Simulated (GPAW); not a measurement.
## WS2 (2H monolayer): G0W0 with GPAW, start to end

Aim: the G0W0 gap of WS2 (2H monolayer) on LDA, step by step.

Program: GPAW 26.7.0. Level of theory: LDA and many-body steps on it, plane waves. Results are calculated unless marked as measured.

**The experiments to reproduce.**

- Gap 2.238 ± 0.003 eV: free-particle direct gap at K; magneto-absorption of Rydberg excitons; 4 K; monolayer (exfoliated monolayer encapsulated in hBN) (“Revealing exciton masses and dielectric properties of monolayer semiconductors with high magnetic fields”, 2019, pmc:6744484).

- Gap 2.036 eV: optical gap, bright A exciton emission at K from PL (not the quasiparticle gap); photoluminescence, Voigt fit; 4 K; monolayer (exfoliated n-type monolayer on about 90 nm BN slab, uncoupled from the dots) on thick BN on InGaN quantum dots (“Interfacial bound exciton state in a hybrid structure of monolayer WS2 and InGaN quantum dots”, 2018, arxiv:1805.00795).

- Gap 2.14 eV: transport (quasiparticle) gap of monolayer from electron and hole threshold voltage difference; ionic liquid gated FET transport; 240 K; monolayer (exfoliated monolayer on SiO2/Si covered by DEME-TFSI ionic liquid) (“Mono- and Bilayer WS2 Light-Emitting Transistors”, 2014, arxiv:1403.7551).

- Gap 2.014 eV: optical gap at K, neutral exciton (X0) PL peak; not the quasiparticle gap; photoluminescence, 532 nm excitation, Voigt fit; 300 K; monolayer (as-exfoliated uncapped monolayer on SiO2) on SiO2/Si (“Influence of direct deposition of dielectric materials on the optical response of monolayer WS2”, 2021, arxiv:2104.09893).

- Gap 2.73 eV: single-particle (quasiparticle) direct gap at K; two-photon photoluminescence excitation; monolayer (mechanically exfoliated monolayer) (“Exciton Binding Energy of Monolayer WS2”, 2014, arxiv:1403.5108).

This is a selection; 30 further reports are not listed.

Report form: the programs' logs are mostly left out.

## 1. The starting structure

The cell holds 3 atoms: 1 W and 2 S. Its edges and angles: a = 3.601 Å, b = 3.601 Å, c = 14.500 Å, α = 90.0°, β = 90.0°, γ = 120.0°. Vacuum lies along c.

The start is a generated structure, not a measured one. Spin-orbit coupling is left out unless a step names it.

## 2. Relaxation

This step: GPAW 26.7.0; DFT, LDA, plane waves, PAW.

A relaxation at this level of theory: leftover forces would pass straight into the levels.

File run.py:

```python
import json
import numpy as np
from gpaw.mpi import world
from ase import Atoms
from ase.constraints import FixSymmetry
from ase.filters import FrechetCellFilter
from ase.optimize import BFGS
from gpaw import GPAW, PW, FermiDirac

atoms = Atoms(['W', 'S', 'S'],
    cell=[[3.6013567800, 0.0000000000, 0.0000000000],
      [-1.8006783900, 3.1188664596, 0.0000000000],
      [0.0000000000, 0.0000000000, 14.5000000000]],
    scaled_positions=[[0.3333333333, 0.6666666667, 0.5000000000],
      [0.6666666667, 0.3333333333, 0.6212512193],
      [0.6666666667, 0.3333333333, 0.3787487807]],
    pbc=(True, True, False))
atoms.set_constraint(FixSymmetry(atoms))
atoms.calc = GPAW(mode=PW(550),
    xc='LDA',
    kpts={'size': (9, 9, 1), 'gamma': True},
    occupations=FermiDirac(0.02),
    convergence={'density': 1e-5},
    txt='relax.txt')
steps = []
opt = BFGS(FrechetCellFilter(atoms, mask=[1, 1, 0, 0, 0, 1]), logfile='bfgs.log')
opt.attach(lambda: steps.append([atoms.get_potential_energy(), atoms.cell[:], atoms.positions.copy(), atoms.get_forces()]))
converged = opt.run(fmax=0.03, steps=50)
res = {'converged': bool(converged), 'steps': steps, 'cell': atoms.cell[:], 'frac': atoms.get_scaled_positions()}

if world.rank == 0:
    with open('result.json', 'w') as f:
        json.dump(res, f, default=lambda x: x.tolist())
```

Launch:

```console
$ mpirun -n 4 gpaw python run.py
```

The job ended after 50 s (4 MPI ranks of Arm Neoverse V1, shared host; peak memory 0.84 GiB).

The steps of the relaxation:

```tsv
step	energy less that of the first step (eV)	largest force (eV/Å)
1	0.0000	4.0130
2	-1.0189	3.5301
3	-3.0754	0.6515
4	-3.1907	1.9863
5	-3.2880	0.6686
6	-3.3163	0.4788
7	-3.3761	0.0330
8	-3.3762	0.0080
```

The atoms that moved most (Å):

```tsv
atom	dx	dy	dz	length
S3	0.000	0.000	0.199	0.199
S2	0.000	0.000	-0.199	0.199
```

The relaxed structure:

```cif
data_structure
_symmetry_space_group_name_H-M 'P 1'
_symmetry_Int_Tables_number 1
_cell_length_a 3.1224
_cell_length_b 3.1224
_cell_length_c 14.5000
_cell_angle_alpha 90.000
_cell_angle_beta 90.000
_cell_angle_gamma 120.000
_cell_volume 122.43
loop_
_atom_site_label
_atom_site_type_symbol
_atom_site_fract_x
_atom_site_fract_y
_atom_site_fract_z
_atom_site_occupancy
W1 W 0.33333 0.66667 0.50000 1
S2 S 0.66667 0.33333 0.60754 1
S3 S 0.66667 0.33333 0.39246 1
```

## 3. Ground state

The ground-state density comes first.

File run.py:

```python
import json
import numpy as np
from gpaw.mpi import world
from ase import Atoms
from gpaw import GPAW, PW, FermiDirac

atoms = Atoms(['W', 'S', 'S'],
    cell=[[3.1224061334, 0.0000000000, 0.0000000000],
      [-1.5612030667, 2.7040830325, 0.0000000000],
      [0.0000000000, 0.0000000000, 14.5000000000]],
    scaled_positions=[[0.3333333333, 0.6666666667, 0.5000000000],
      [0.6666666667, 0.3333333333, 0.6075445400],
      [0.6666666667, 0.3333333333, 0.3924554600]],
    pbc=(True, True, False))
calc = GPAW(mode=PW(450),
    xc='LDA',
    kpts={'size': (12, 12, 1), 'gamma': True},
    occupations=FermiDirac(0.001),
    nbands=-7,
    convergence={'density': 1e-6, 'bands': -3},
    maxiter=100,
    txt='gs.txt')
atoms.calc = calc
res = {'energy': atoms.get_potential_energy()}
kpts = calc.get_ibz_k_points()
res['kpts'] = kpts
res['eigenvalues'] = [calc.get_eigenvalues(kpt=k) for k in range(len(kpts))]
res['n_electrons'] = calc.get_number_of_electrons()
calc.write('gs.gpw')

if world.rank == 0:
    with open('result.json', 'w') as f:
        json.dump(res, f, default=lambda x: x.tolist())
```

Launch:

```console
$ mpirun -n 4 gpaw python run.py
```

Wall time 8.2 s (4 MPI ranks); peak memory 0.64 GiB.

This step gave:

| Property | Result |
| --- | --- |
| total energy | -24.85 eV |
| gap | 1.996 eV |
| k of the valence top | 0.3333, 0.3333, 0 |
| k of the conduction bottom | 0.3333, 0.3333, 0 |
| least direct gap | 1.996 eV |

The gap is direct, at (0.333, 0.333, 0.000).

## 4. Empty states on the mesh, 9×9×1 mesh, 208 bands

The sums over transitions need many empty states on a uniform mesh; this step solves for them.

File run.py:

```python
import json
import numpy as np
from gpaw.mpi import world
from gpaw import GPAW

calc = GPAW('gs.gpw').fixed_density(kpts={'size': (9, 9, 1), 'gamma': True},
    parallel={'domain': 1, 'band': 1},
    txt='nscf.txt')
calc.diagonalize_full_hamiltonian(nbands=208)
calc.write('full.gpw', mode='all')
res = {}
kpts = calc.get_ibz_k_points()
res['kpts'] = kpts
res['eigenvalues'] = [calc.get_eigenvalues(kpt=k) for k in range(len(kpts))]
res['n_electrons'] = calc.get_number_of_electrons()

if world.rank == 0:
    with open('result.json', 'w') as f:
        json.dump(res, f, default=lambda x: x.tolist())
```

Launch:

```console
$ mpirun -n 4 gpaw python run.py
```

Elapsed: 74 s, on 4 MPI ranks; peak memory 2.9 GiB.

This step gave:

* gap: 1.996 eV
* k of the valence top: 0.3333, 0.3333, 0
* k of the conduction bottom: 0.3333, 0.3333, 0
* least direct gap: 1.996 eV
* k points computed: 12
* lowest point of the top converged band, above the valence top: 76.1609 eV

On this mesh the gap is 1.996 eV.

## 5. Screening and self-energy, 9×9×1 mesh, 92 bands, screening to 48 eV

G0W0 replaces the xc potential by the self-energy, built once from these orbitals. Only a window of levels is corrected, while the sums run over the empty bands that the input names.

This step: G0W0 on LDA, plane waves, PAW.

File run.py:

```python
import json
import numpy as np
from gpaw.mpi import world
from gpaw.response.g0w0 import G0W0

gw = G0W0('full.gpw',
    filename='gw',
    kpts=[0, 6],
    bands=(11, 15),
    ecut=48,
    nbands=92,
    truncation='2D',
    integrate_gamma='sphere',
    q0_correction=True,
    frequencies={'type': 'nonlinear', 'domega0': 0.15, 'omega2': 15.0},
    eta=0.1,
    nblocksmax=True)
gw.calculate()
res = {mode: {k: v for k, v in r.items() if k != 'sigma_eskwn'}
       for mode, r in gw.all_results.items()}

if world.rank == 0:
    with open('result.json', 'w') as f:
        json.dump(res, f, default=lambda x: x.tolist())
```

Launch:

```console
$ mpirun -n 4 gpaw python run.py
```

It took 78 s on 4 MPI ranks; peak memory 1.6 GiB; 5.2 min of CPU time.

Numbers from this step:

```
G0W0 gap on the points computed              : 3.092 eV
least direct G0W0 gap on the computed points : 3.092 eV
Z at the valence top                         : 0.7593
Z at the conduction bottom                   : 0.7662
starting gap on the mesh                     : 1.996 eV
k of the valence top                         : 0.3333, 0.3333, 0
k of the conduction bottom                   : 0.3333, 0.3333, 0
```

The gap on the mesh goes from 2.00 eV to 3.09 eV, a correction of +1.10 eV.

Limits: finite bands, cutoff and mesh; no spin-orbit coupling. v1 is the top filled band, c1 the lowest empty one. The levels before and after the correction (eV, zero at the valence-band top of each column):

```tsv
	conduction bottom	valence top
Kohn-Sham	2.00	0.00
G0W0	3.09	0.00
```

```tsv
	level	energy (eV)
Kohn-Sham	(0.333 0.333 0) v2	-2.376
Kohn-Sham	(0.333 0.333 0) v1	0.000
Kohn-Sham	(0.333 0.333 0) c1	1.996
Kohn-Sham	(0.333 0.333 0) c2	3.303
G0W0	(0.333 0.333 0) v2	-2.868
G0W0	(0.333 0.333 0) v1	0.000
G0W0	(0.333 0.333 0) c1	3.092
G0W0	(0.333 0.333 0) c2	4.319
```

## 6. Where the time went

Times are wall times on 4 MPI ranks of Arm Neoverse V1, shared host, good to a factor of about two.

```tsv
step	time	share	memory (GiB)
relaxation	50 s	24 %	0.84
ground state	8.2 s	4 %	0.64
empty states on the mesh	74 s	35 %	2.9
screening and self-energy	78 s	37 %	1.6
```

## 7. What came out

| Property | Result |
| --- | --- |
| LDA gap | 2.00 eV, direct |
| G0W0 gap on the mesh | 3.09 eV |
| GW settings | 9×9×1 mesh, 92 bands, screening to 48 eV, full frequency, Hilbert transform |
| known limits | not at the basis limit; no spin-orbit coupling |

G0W0 moves the gap on the mesh from 2.00 eV to 3.09 eV (+1.10 eV), with Z of 0.76 and 0.77 at the edges. Only 2 of the mesh's irreducible points were corrected, so a valley elsewhere could overtake. Against experiment, by G0W0@LDA: the direct gap of 3.09 eV lies +0.85 eV from the measured 2.238 ± 0.003 eV (electronic, 4 K, encapsulated, 2019); the direct gap of 3.09 eV lies +1.06 eV from the measured 2.036 eV (exciton, 4 K, on thick BN on InGaN quantum dots, 2018); the gap of 3.09 eV lies +0.95 eV from the measured 2.14 eV (transport, 240 K, 2014); the direct gap of 3.09 eV lies +1.08 eV from the measured 2.014 eV (exciton, 300 K, on SiO2/Si, 2021); the direct gap of 3.09 eV lies +0.36 eV from the measured 2.73 eV (electronic, 2014). An exciton line or allowed optical edge lies below the quasiparticle gap by the binding energy; a forbidden edge can push the onset above it. The computed sheet is free-standing; a substrate or cover screens it further and lowers both gap and binding, while the exciton line moves little. The calculation has static nuclei and no excitons; a measured gap holds zero-point and thermal motion, which mostly lowers it. A miss this large is more than these effects usually give: the weak screening of a free sheet binds excitons tightly, and optical edges lie far under the quasiparticle gap. With atoms this heavy the missing spin-orbit coupling can matter too. Bands and cutoff are finite, so the gap is not at the basis limit. The miss can reach some tenths of an eV and take either sign; the mesh is an error of its own. These stock PAW sets were not made for GW; the filled d or f shell of W lies in the frozen core, which bears on start and correction. In the G0W0 run levels were corrected at 2 k points alone, so a gap called «on the mesh» is the least over those, and an edge elsewhere would be missed.

[Paths, hosts, dates, memory and timing lines, banners, echoed tables and standing remarks are left out of the program output.]

[Logs are printed without paths, hosts, clocks, repeated set-up lines and the standing remarks that a program may print on its own settings, such as how far it seeks lower states.]

[Runs of the session that timed out or met a known fault of the program may be left out.]

[Hosts, paths, dates, database ids (printed as entryN), source tags and the programs' standing remarks are cut or masked in the printed files.]
